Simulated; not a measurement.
# CdP2 (Pna2_1): V_P (site 1), q = +1

One charge state (+1) of a vacancy in CdP2 (Pna2_1), run in a cell of 24 host atoms with 1 P taken out.

Method: plane-wave PAW DFT, LDA; relaxation and single points of a defect supercell at fixed charge in a uniform background.

## 1. The structure

The cell holds 23 atoms: 8 Cd and 15 P. Its edges and angles: a = 7.382 Å, b = 11.016 Å, c = 11.121 Å, α = 39.0°, β = 69.8°, γ = 71.3°. It derives from CdP2 (space group Pna2_1). Nearest the centre at fractional (0.417, 0.680, 0.314): P18 at 2.16 Å, P16 at 2.20 Å, Cd7 at 2.53 Å, Cd6 at 2.55 Å, P14 at 3.55 Å, P13 at 3.55 Å, Cd5 at 3.73 Å, Cd8 at 3.77 Å. The cell carries charge +1.

The host's dielectric constants go in as inputs: (9.62, 10.11, 10.42) for the electrons alone, (11.36, 12.08, 11.43) with the ions, from a response run on this crystal (DFPT, PBEsol) at that run's own cell.

The cell's shortest repeat is 7.4 Å.

The total moment is held at 2 μB.

## 2. Relaxation, LDA

Each atom starts 0.05 Å or so off its site in a random direction. Forces are taken on a 2×2×2 shifted mesh. The cell holds 1 electron fewer than the neutral one, with a uniform background that keeps it neutral on the whole. The moment is locked at 2 μB to get this spin state; other moments, where tried, are runs of their own.

The input, qp1_M2.relax/input.yaml:

```yaml
crystal:
  lattice:
    - [0.0, 5.33006564, 5.10757188]
    - [9.7600382, 0.0, 5.10757188]
    - [9.7600382, 5.33006564, 0.0]
  atoms:
    - { symbol: Cd, position: [0.14968593, 0.09758943, 0.25002365] }
    - { symbol: Cd, position: [0.64968593, 0.59758943, 0.75002365] }
    - { symbol: Cd, position: [0.34758943, 0.39968593, 0.25270099] }
    - { symbol: Cd, position: [0.84758943, 0.89968593, 0.75270099] }
    - { symbol: Cd, position: [0.24997635, 0.99729901, 0.85031407] }
    - { symbol: Cd, position: [0.74997635, 0.49729901, 0.35031407] }
    - { symbol: Cd, position: [0.24729901, 0.49997635, 0.65241057] }
    - { symbol: Cd, position: [0.74729901, -2.365e-05, 0.15241057] }
    - { symbol: P, position: [0.16055721, 0.43626097, 0.06991528] }
    - { symbol: P, position: [0.66055721, 0.93626097, 0.56991528] }
    - { symbol: P, position: [0.18626097, 0.91055721, 0.58326655] }
    - { symbol: P, position: [0.68626097, 0.41055721, 0.08326655] }
    - { symbol: P, position: [0.43008472, 0.16673345, 0.83944279] }
    - { symbol: P, position: [0.93008472, 0.66673345, 0.33944279] }
    - { symbol: P, position: [0.41673345, 0.68008472, 0.31373903] }
    - { symbol: P, position: [0.91673345, 0.18008472, 0.81373903] }
    - { symbol: P, position: [0.42124363, 0.98196383, 0.14015491] }
    - { symbol: P, position: [0.92124363, 0.48196383, 0.64015491] }
    - { symbol: P, position: [0.23196383, 0.67124363, 0.20663763] }
    - { symbol: P, position: [0.73196383, 0.17124363, 0.70663763] }
    - { symbol: P, position: [0.35984509, 0.04336237, 0.57875637] }
    - { symbol: P, position: [0.85984509, 0.54336237, 0.07875637] }
    - { symbol: P, position: [0.29336237, 0.60984509, 0.76803617] }
    - { symbol: P, position: [0.79336237, 0.10984509, 0.26803617] }
  supercell: [1, 1, 1]
  defects: [{ vacancy: 14 }]
total_charge: 1
basis:
  ecutwfc: 420
  xc_grid: 2
hamiltonian:
  xc: lda
  pseudopotentials: { kind: paw, paw: { folder: soft_1 }, xc_functional: pbe }
kpoints:
  mp_grid: { grid: [2, 2, 2], shift: [0.5, 0.5, 0.5] }
magnetization:
  spin_polarized: true
  initial_magnetization: 2
  spin_locking: { lock_magnetization: hard }
scf:
  occupations: { method: fixed }
  max_iter: 80
output:
  forces: true
  charged_corrections:
    epsilon: [9.62, 10.11, 10.42]
    static_epsilon: [11.36, 12.08, 11.43]
relax:
  f_tol: 0.02
  max_steps: 80
  random_displacement: { amplitude: 0.05, seed: 3833 }
checkpoint:
  write: "../qp1_M2.relax.run"
  compress: false
  write_wavefunctions: true
  write_every: 100000
```

On the command line:

```sh
$ dft run input.yaml --threads 8 --pin off --max-ram 15073MiB --backend cpu --events-out ev --progress --plain --runs-dir out
```

Numbers of over 12 decimals in the logs are rounded to 6 here.

Log:

```text
[... repeated set-up lines and file paths are left out, and long positions are rounded to six places ...]
Engine: dft, aarch64-unknown-linux-gnu
Pseudopotentials: kind: paw
Pseudopotential: Cd, paw, valence charge 20, recommended cutoff 420 eV (normal), soft_1/Cd.paw
Pseudopotential: P, paw, valence charge 5, recommended cutoff 420 eV (normal), soft_1/P.paw
Functional definition: SPW92
  exchange = slater_x
  correlation = pw_c
Crystal: 23 atoms, lattice volume = 531.409 Å³
Basis set: ecut = 420 eV, 10433 PW (Γ), exchange–correlation on 100×150×150 points (8 copies of the dense FFT grid, shifted against one another)
Bands: 142, of which v1, the nominal top of the filled ones, is band 117 counted from 1 (116 counted from 0)
Symmetry: 1 space group operations
k-points: 4 of 8 (time reversal used)
Non-local potential: Cd, projectors of the file, l = 0: 3, l = 1: 2, l = 2: 2, l = 3: 1
Non-local potential: P, projectors of the file, l = 0: 2, l = 1: 2, l = 2: 1
PAW form: soft (Blöchl's): semilocal exchange-correlation on the pseudo side does not see the compensation charge
PAW frozen core: Cd, regenerated for the run's functional, and the local potential with it (the file was generated under x = pbe(κ = 0.804, μ = 0.219515), c = pbe(β = 0.066725))
PAW frozen core: P, regenerated for the run's functional, and the local potential with it (the file was generated under x = pbe(κ = 0.804, μ = 0.219515), c = pbe(β = 0.066725))
PAW one-centre angular grid: Cd, 590 points (default); XC on 64 Gauss nodes
PAW one-centre angular grid: P, 110 points (default); XC on 64 Gauss nodes
Initial density: superposition of atomic densities (chi_scale 0.1, normalization cell)
Starting moments: Σ|m| = 2 μB on 23 of 23 sites
Initial wavefunctions: pseudopotential atomic-orbital guess
Functional: x = slater, c = lda
SCF iter   1: F=—  HF=-75843.350405 eV  |F-HF|=—  |Δ(HF+E_count)|=         —  Δρ=1.91e-2 (↑1.91e-2 ↓1.77e-2)  dr2=1.05e1  dr2_m=1.07e-1  M=2.000 μB ∫|m|=2.000 μB  β_m=0.30  ethr=3.10e-3  ⟨swp⟩=6.0  Hψ=4223  notcnv=0  defer=173
preconditioner: auto → Resta (q_TF=auto, 2.380 Å⁻¹)  ε∞=5.7  [insulator: Δε(μ)=0.045 eV  Ē_g=9.733 eV  n_scr=112 (ndim 8)  ℏωp=21.0 eV  f_vac=0.024  ε∞_Penn≈5.7]
spin=Collinear: Resta preconditioning applied to the charge; magnetization (m = ρ↑ − ρ↓) channel mixes plain (no charge-response kernel on spin).
SCF iter   2: F=—  HF=-75841.641772 eV  |F-HF|=—  |Δ(HF+E_count)|=    1.71e0  Δρ=1.37e-2 (↑1.37e-2 ↓1.30e-2)  dr2=5.22e0  dr2_m=5.71e-2  M=2.000 μB ∫|m|=2.000 μB  β_m=0.65  ethr=3.10e-3  ⟨swp⟩=2.0  Hψ=1280  notcnv=0  defer=184
SCF iter   3: F=—  HF=-75840.086210 eV  |F-HF|=—  |Δ(HF+E_count)|=    1.56e0  Δρ=1.87e-3 (↑1.87e-3 ↓1.80e-3)  dr2=8.52e-2  dr2_m=5.23e-4  M=2.000 μB ∫|m|=2.006 μB  β_m=0.72  ethr=2.23e-3  ⟨swp⟩=3.4  Hψ=1615  notcnv=0  defer=182
SCF iter   4: F=—  HF=-75840.075372 eV  |F-HF|=—  |Δ(HF+E_count)|=   1.08e-2  Δρ=7.88e-4 (↑7.55e-4 ↓7.88e-4)  dr2=1.98e-2  dr2_m=9.44e-5  M=2.000 μB ∫|m|=2.007 μB  β_m=0.83  ethr=3.64e-5  ⟨swp⟩=3.0  Hψ=1990  notcnv=0  defer=184
SCF iter   5: F=—  HF=-75840.074528 eV  |F-HF|=—  |Δ(HF+E_count)|=   8.43e-4  Δρ=2.42e-4 (↑2.33e-4 ↓2.42e-4)  dr2=2.30e-3  dr2_m=2.54e-6  M=2.000 μB ∫|m|=2.008 μB  β_m=0.92  ethr=8.48e-6  ⟨swp⟩=2.8  Hψ=1860  notcnv=0  defer=184
SCF iter   6: F=—  HF=-75840.075006 eV  |F-HF|=—  |Δ(HF+E_count)|=   4.78e-4  Δρ=1.02e-4 (↑1.02e-4 ↓9.81e-5)  dr2=3.50e-4  dr2_m=1.57e-6  M=2.000 μB ∫|m|=2.008 μB  β_m=0.94  ethr=9.82e-7  ⟨swp⟩=2.2  Hψ=1784  notcnv=0  defer=184
SCF iter   7: F=—  HF=-75840.075047 eV  |F-HF|=—  |Δ(HF+E_count)|=   4.06e-5  Δρ=4.20e-5 (↑3.84e-5 ↓4.20e-5)  dr2=5.28e-5  dr2_m=2.86e-7  M=2.000 μB ∫|m|=2.008 μB  β_m=0.87  ethr=1.49e-7  ⟨swp⟩=2.4  Hψ=1809  notcnv=0  defer=184
SCF iter   8: F=—  HF=-75840.075040 eV  |F-HF|=—  |Δ(HF+E_count)|=   6.41e-6  Δρ=1.07e-5 (↑9.56e-6 ↓1.07e-5)  dr2=3.17e-6  dr2_m=3.36e-8  M=2.000 μB ∫|m|=2.008 μB  β_m=0.94  ethr=4.27e-9  ⟨swp⟩=5.1  Hψ=3850  notcnv=0
SCF iter   9: F=-75840.075041 eV  HF=-75840.075041 eV  |F-HF|=2.57e-7  |Δ(HF+E_count)|=   7.98e-7  Δρ=3.99e-6 (↑3.81e-6 ↓3.99e-6)  dr2=4.56e-7  dr2_m=7.97e-10  M=2.000 μB ∫|m|=2.008 μB  ethr=1.36e-9  ⟨swp⟩=4.0  Hψ=2807  notcnv=0
SCF 1 converged in 9 iterations: F = -75840.075041 eV  dr2 = 4.56e-7
  greatest PAW one-centre occupation: 1.001 electrons in one spin orbital (limit 2), on the Cd atom at site 0 (counted from 0), in its partial waves of l = 0
relax step   1: F+E_penalty+E_count = -75840.07504092 eV  Δ(F+E_penalty+E_count) = +0.000e0 eV  max|allowed force component| = 8.654e-1 eV/Å  Δτ_max = 0.0000 Å  (9 SCF iters, dr2 threshold 1.00e-5 eV, accepted)
[... the SCF cycles and remarks between the steps are left out from here to the last step ...]
relax step   2: F+E_penalty+E_count = -75840.42595524 eV  Δ(F+E_penalty+E_count) = -3.509e-1 eV  max|allowed force component| = 3.174e-1 eV/Å  Δτ_max = 0.1622 Å  (6 SCF iters, dr2 threshold 4.68e-5 eV, accepted)
relax step   3: F+E_penalty+E_count = -75840.49540526 eV  Δ(F+E_penalty+E_count) = -6.945e-2 eV  max|allowed force component| = 1.121e-1 eV/Å  Δτ_max = 0.1240 Å  (6 SCF iters, dr2 threshold 6.30e-6 eV, accepted)
relax step   4: F+E_penalty+E_count = -75840.49477492 eV  Δ(F+E_penalty+E_count) = +6.303e-4 eV  max|allowed force component| = 1.273e-1 eV/Å  Δτ_max = 0.1197 Å  (6 SCF iters, dr2 threshold 1.57e-6 eV, rejected (line search))
relax step   5: F+E_penalty+E_count = -75840.50957030 eV  Δ(F+E_penalty+E_count) = -1.417e-2 eV  max|allowed force component| = 3.689e-2 eV/Å  Δτ_max = 0.0572 Å  (7 SCF iters, accepted)
relax step   6: F+E_penalty+E_count = -75840.50953836 eV  Δ(F+E_penalty+E_count) = +3.194e-5 eV  max|allowed force component| = 4.325e-2 eV/Å  Δτ_max = 0.0455 Å  (7 SCF iters, rejected (line search))
relax step   7: F+E_penalty+E_count = -75840.51130526 eV  Δ(F+E_penalty+E_count) = -1.735e-3 eV  max|allowed force component| = 1.574e-2 eV/Å  Δτ_max = 0.0223 Å  (7 SCF iters, accepted)
relax step   8: F+E_penalty+E_count = -75840.51182974 eV  Δ(F+E_penalty+E_count) = -5.245e-4 eV  max|allowed force component| = 3.079e-2 eV/Å  Δτ_max = 0.0415 Å  (7 SCF iters, accepted)
SCF iter   1: F=—  HF=-75840.511879 eV  |F-HF|=—  |Δ(HF+E_count)|=         —  Δρ=1.68e-4 (↑1.62e-4 ↓1.68e-4)  dr2=4.26e-4  dr2_m=2.35e-5  M=2.000 μB ∫|m|=2.004 μB  β_m=0.30  ethr=1.78e-6  ⟨swp⟩=6.0  Hψ=2868  notcnv=0  defer=184
SCF iter   2: F=—  HF=-75840.511799 eV  |F-HF|=—  |Δ(HF+E_count)|=   8.00e-5  Δρ=1.23e-4 (↑1.20e-4 ↓1.23e-4)  dr2=2.20e-4  dr2_m=1.21e-5  M=2.000 μB ∫|m|=2.004 μB  β_m=0.65  ethr=1.82e-7  ⟨swp⟩=2.0  Hψ=1406  notcnv=0  defer=184
SCF iter   3: F=—  HF=-75840.511779 eV  |F-HF|=—  |Δ(HF+E_count)|=   2.01e-5  Δρ=1.36e-5 (↑1.36e-5 ↓1.24e-5)  dr2=4.18e-6  dr2_m=7.27e-8  M=2.000 μB ∫|m|=2.004 μB  β_m=0.66  ethr=9.40e-8  ⟨swp⟩=2.0  Hψ=1635  notcnv=0  defer=184
SCF iter   4: F=—  HF=-75840.512175 eV  |F-HF|=—  |Δ(HF+E_count)|=   3.96e-4  Δρ=5.52e-6 (↑5.42e-6 ↓5.52e-6)  dr2=6.59e-7  dr2_m=1.41e-8  M=2.000 μB ∫|m|=2.004 μB  β_m=0.81  ethr=1.79e-9  ⟨swp⟩=3.0  Hψ=1711  notcnv=0  defer=184
iter 5 did not close the SCF: its close was put off for a magnetic moment that had not settled (scf_convergence_deferred on its scf_iter line)
SCF iter   5: F=-75840.512175 eV  HF=-75840.512175 eV  |F-HF|=1.44e-8  |Δ(HF+E_count)|=   3.73e-8  Δρ=1.46e-6 (↑1.41e-6 ↓1.46e-6)  dr2=7.28e-8  dr2_m=3.99e-10  M=2.000 μB ∫|m|=2.004 μB  β_m=0.86  ethr=4.27e-11  ⟨swp⟩=3.2  Hψ=4205  notcnv=0
SCF iter   6: F=-75840.512175 eV  HF=-75840.512175 eV  |F-HF|=1.83e-9  |Δ(HF+E_count)|=   5.31e-9  Δρ=5.38e-7 (↑4.97e-7 ↓5.38e-7)  dr2=9.51e-9  dr2_m=4.27e-11  M=2.000 μB ∫|m|=2.004 μB  ethr=3.11e-11  ⟨swp⟩=2.0  Hψ=3443  notcnv=0
SCF 9 converged in 6 iterations: F = -75840.512175 eV  dr2 = 9.51e-9
relax step   9: F+E_penalty+E_count = -75840.51217530 eV  Δ(F+E_penalty+E_count) = -3.456e-4 eV  max|allowed force component| = 1.012e-2 eV/Å  Δτ_max = 0.0122 Å  (6 SCF iters, accepted)
NSCF: frozen V_eff on 4 k-points
the band table was solved once a step of the walk had ended and its energy, with any forces and stress, was formed, with the checks that follow a solve (5626 applications of the Hamiltonian). They found nothing against the state; [...]
SCF converged after 6 iterations
Stability checked in part: among states of this total moment the steps that led to this state did not find it unstable. No probe was made; neither looks for a lower state of another moment (fixed_total_moment; see scf.lower_state_search)
Magnetization: 2.0000 μB (118.0000 up, 116.0000 down)
Absolute magnetization: 2.0060 μB (∫|ρ↑−ρ↓|, with the PAW one-centre terms)
Spin contamination: 0.0023 ħ² per cell (⟨S²⟩ above its minimum at these occupations)
Per-site moments (μB) at R_I (Å): [(0.017494, 1.031466), (0.0064181, 1.027525), (0.035404, 1.050274), [... 20 left out ...]
Free energy (F): -75840.512175 eV
Harris-Foulkes:  -75840.512175 eV  (|F-HF|=1.83e-9)
Internal energy: -75840.512175 eV  (E = F + TS)
E sigma→0 (E₀):  -75840.512175 eV
Fermi energy:    7.331693 (↑ 7.596365, ↓ 7.067021) eV
--- Per-component energies (eV) ---
  E_band       = -4099.722155
  E_kinetic    = 4549.125718
  E_local      = -34222.276812  (includes V_loc(G=0)·N_el)
  E_nonlocal   = 1506.958184
  E_hartree    = 15556.997137
  E_xc         = -2321.758967
  E_vxc        = -2479.877310  (∫ρ·V_xc dr)
  E_paw        = -39628.654983  (= ΣΔE_a)
  E_vpaw       = -4567.645578  (= ΣTr[D̂ρ^β])
  E_aug_tail   = 0.002274  (compensation charges beyond the density's cutoff)
  E_ewald      = -21288.797556
  E_core_change = 7.892829  (= ΣΔE_core)
  E_smearing   = -0.000000  (= −TS)
  E_closure    = -0.000000  (closes the sum)
  E_deformation_potential = 12.926837  (in the stress; not in F)
  Σ components = -75840.512175   (vs F -75840.512175, Δ=0.00e0)
--- Forces (eV/Å), atoms counted from 1 ---
  atom   1  Cd    -0.00322851    -0.00036640     0.00086299
  atom   2  Cd    -0.00150284    -0.00310760     0.00068858
  atom   3  Cd     0.00141569     0.00312237    -0.00115059
  atom   4  Cd     0.00295006    -0.00031559    -0.00298206
  atom   5  Cd     0.00153692    -0.00315724    -0.00082288
  atom   6  Cd    -0.00023380    -0.00091097     0.00019845
  atom   7  Cd     0.00120283    -0.00029000    -0.00157854
  atom   8  Cd    -0.00187919     0.00346684     0.00061948
  atom   9  P     -0.00141416    -0.00300778     0.00292803
  atom  10  P      0.00119170    -0.00254634     0.00035614
  atom  11  P      0.00227782     0.01011564     0.00047101
  atom  12  P      0.00263623     0.00379747    -0.00120154
  atom  13  P     -0.00172565    -0.00107255    -0.00365806
  atom  14  P      0.00201548    -0.00452728     0.00528085
  atom  15  P     -0.00178159    -0.00030154     0.00168616
  atom  16  P      0.00071048    -0.00398070    -0.00077774
  atom  17  P     -0.00481761     0.00428866     0.00411993
  atom  18  P      0.00063620     0.00271601    -0.00451357
  atom  19  P      0.00153578     0.00311843    -0.00073532
  atom  20  P      0.00506016    -0.00273879     0.00535853
  atom  21  P      0.00278393    -0.00205177    -0.00079549
  atom  22  P     -0.00498418    -0.00042749    -0.00295104
  atom  23  P     -0.00438366    -0.00182942    -0.00140052
  max |Σ_I F_I| component: 6.05e-6 eV/Å
--- Charged-cell corrections in eV (Makov–Payne, q = +1.000 e, ε = [11.360, 12.080, 11.430]) ---
  F (periodic)     = -75840.512175  (uncorrected; the corrections below are reported, never added to it)
  E_corr1          = +0.210561  (monopole, q²α_M/2ε̄L, of the cell on which ε is isotropic)
  F Makov-Payne    = -75840.301614  (F + E_corr1; no measured alignment; for a localised charge, not one spread in a band: unchecked)
  no potential alignment in this run, which stands beside a crystal: run the host's input off dft write-host-input, and read the two finished runs by dft place-levels (neither reads a slab, a wire or a sheet, whose cell leaves a vacuum)
--- Band table (eV; the first three rows and the last of 8) ---
  k-point 0 ↑: bands = ["-95.0093", "-94.9734", "-94.7526", "-94.7341", [... 134 left out ...] "11.7491", "11.8261", "11.9789", "12.0026"]
  k-point 1 ↑: bands = ["-95.0093", "-94.9734", "-94.7526", "-94.7341", [... 134 left out ...] "11.6748", "11.8484", "11.9337", "12.1873"]
  [... further k-points left out ...]
--- Relaxed structure (9 steps of the walk, 7 accepted, 0 SCFs on fresh bases) ---
  F+E_penalty+E_count = -75840.51217530 eV   max|allowed force component| = 1.012e-2 eV/Å
  atoms:
    - { symbol: Cd, position: [0.159034, 0.097226, 0.242305] }
    - { symbol: Cd, position: [0.649685, 0.602197, 0.745782] }
    - { symbol: Cd, position: [0.340789, 0.413970, 0.243846] }
    - { symbol: Cd, position: [0.842800, 0.909583, 0.744330] }
    - { symbol: Cd, position: [0.248853, 0.974173, 0.868347] }
    - { symbol: Cd, position: [0.789030, 0.473781, 0.354738] }
    - { symbol: Cd, position: [0.223290, 0.479023, 0.685739] }
    - { symbol: Cd, position: [0.738344, -0.001818, 0.154535] }
    - { symbol: P, position: [0.158319, 0.440676, 0.063651] }
    - { symbol: P, position: [0.657874, 0.941963, 0.565095] }
    - { symbol: P, position: [0.182824, 0.921270, 0.575577] }
    - { symbol: P, position: [0.681478, 0.410983, 0.081492] }
    - { symbol: P, position: [0.424433, 0.153991, 0.857425] }
    - { symbol: P, position: [0.950110, 0.665135, 0.332458] }
    - { symbol: P, position: [0.918207, 0.177542, 0.816669] }
    - { symbol: P, position: [0.422266, 0.951412, 0.159822] }
    - { symbol: P, position: [0.915831, 0.482696, 0.637691] }
    - { symbol: P, position: [0.255851, 0.667925, 0.230552] }
    - { symbol: P, position: [0.723358, 0.172335, 0.713008] }
    - { symbol: P, position: [0.356911, 0.050040, 0.576076] }
    - { symbol: P, position: [0.855901, 0.550645, 0.067912] }
    - { symbol: P, position: [0.293554, 0.621084, 0.760115] }
    - { symbol: P, position: [0.795602, 0.111831, 0.264980] }
```

Wall time 80 s (8 threads of Arm Neoverse V2, shared host); peak memory 3 GiB; 10 min of CPU time.

The steps of the relaxation:

```tsv
step	energy less that of the first step (eV)	largest force component (eV/Å)
1	0.0000	0.8654
2	-0.3509	0.3174
3	-0.4204	0.1121
4	-0.4197	0.1273
5	-0.4345	0.0369
6	-0.4345	0.0432
7	-0.4363	0.0157
8	-0.4368	0.0308
9	-0.4371	0.0101
```

Relaxation steps 4, 6 were tried and not accepted.

The atoms that moved most (Å, from the sites as typed, ahead of the random displacement, the mean shift of all atoms taken out):

```tsv
atom	dx	dy	dz	length
P18	0.199	0.242	0.112	0.333
Cd6	-0.188	0.219	0.086	0.301
Cd7	0.119	0.036	-0.223	0.256
P16	-0.108	0.097	-0.144	0.205
Cd5	-0.051	0.077	-0.117	0.149
P14	-0.085	0.056	0.101	0.143
Cd3	0.051	-0.097	0.045	0.118
P13	0.050	0.053	-0.087	0.113
```

The relaxed structure:

```xyz
23
Lattice="0.0000 5.3301 5.1076 9.7600 0.0000 5.1076 9.7600 5.3301 0.0000" Properties=species:S:1:pos:R:3 pbc="T T T"
Cd    3.3138    2.1392    1.3089
Cd   13.1563    7.4379    6.3941
Cd    6.4203    3.1161    3.8550
Cd   16.1423    8.4595    8.9504
Cd   17.9831    5.9547    6.2467
Cd    8.0864    6.0964    6.4499
Cd   11.3681    4.8452    3.5871
Cd    1.4905    4.7591    3.7619
P     4.9223    1.1831    3.0594
P    14.7089    6.5185    8.1713
P    14.6093    4.0423    5.6392
P     4.8066    4.0667    5.5798
P     9.8715    6.8324    2.9543
P     9.7365    6.8362    8.2500
P     9.7035    9.2470    5.5966
P    10.8457    3.1026    7.0162
P    10.9350    8.2804    7.1431
P     8.7692    2.5926    4.7183
P     8.6410    7.6559    4.5748
P     6.1109    4.9729    2.0785
P     6.0371    4.9240    7.1840
P    13.4806    5.6161    4.6716
P     3.6777    5.6530    4.6348
```

The largest force component ends at 0.0101 eV/Å, within the tolerance of 0.02 eV/Å. The energy fell by 0.44 eV, counted from the randomly displaced start.

The atoms nearest to the centre after the run:

```tsv
atom	distance (Å)
P18	1.827
P16	1.985
Cd7	2.784
Cd6	2.859
P14	3.428
P13	3.435
Cd5	3.644
Cd8	3.719
```

[end of part 1 of 2]

[Logs are printed without paths, hosts, clocks, repeated set-up lines and the standing remarks that a program may print on its own settings, such as how far it seeks lower states.]

[Hosts, paths, dates, database ids (printed as entryN), source tags and the programs' standing remarks are cut or masked in the printed files.]

[A defect's name tells the site on which it was built; relaxed atoms can leave that site.]

[For some hosts the program warned that the k-mesh of the response run may be too coarse for force constants and the static dielectric constant; such warnings are not shown here.]
